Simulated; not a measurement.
Computed results, one entry a study.

## Polarisability and absorbance of two-dimensional CuS (model structure)

The cell holds 4 atoms: 2 Cu and 2 S. Cell: a = 3.869 Å, b = 3.869 Å, c = 17.490 Å, α = 90.0°, β = 90.0°, γ = 90.0°. All Se replaced by S in a single layer of CuSe. Vacuum lies along c.

```yaml
method: DFT, PBE, plane-wave PAW, default files, scalar-relativistic, independent-particle optical response without local fields (and 2 further levels or steps)
program: unnamed code
settings_of_one_run: response mesh 16×16×1, line width 0.15 eV, carrier damping 0.03 eV, cutoff 420 eV, Fermi-Dirac occupations, smearing width 0.05 eV, geometry relaxed
cost: 3 runs, 45 s in all on 4 threads of Intel Xeon 6975P-C (Granite Rapids), shared host (the runs of this entry)
notes: Values taken over the cell’s volume include its vacuum. The program’s warnings: optics band completion and optics on partly filled bands. The Fermi-Dirac width of 0.05 eV acts as an electron temperature of 580 K in the carriers’ term. The carriers’ damping of 0.03 eV is typed, not computed; it shapes the response at the lowest energies. The run has no spin polarisation; magnetic order or correlation, untested here, could change the spectrum.
gap_on_the_path: 0 eV
strongest_absorbance_peak: 6.49 eV
peak_absorbance: 15.5 %
```

At this level (PBE, independent particles) the CuS sheet is metallic or nearly so and absorbs 3.9 % of green light at normal incidence. In the base run the highest peak of the absorbance, the carriers’ rise at the lowest energies apart, is 15.5 % of normally incident light, at 6.49 eV (E ∥ x, up to 15 eV).

[Logs are printed without paths, hosts, clocks, repeated set-up lines and the standing remarks that a program may print on its own settings, such as how far it seeks lower states.]

[Hosts, paths, dates, database ids (printed as entryN), source tags and the programs' standing remarks are cut or masked in the printed files.]
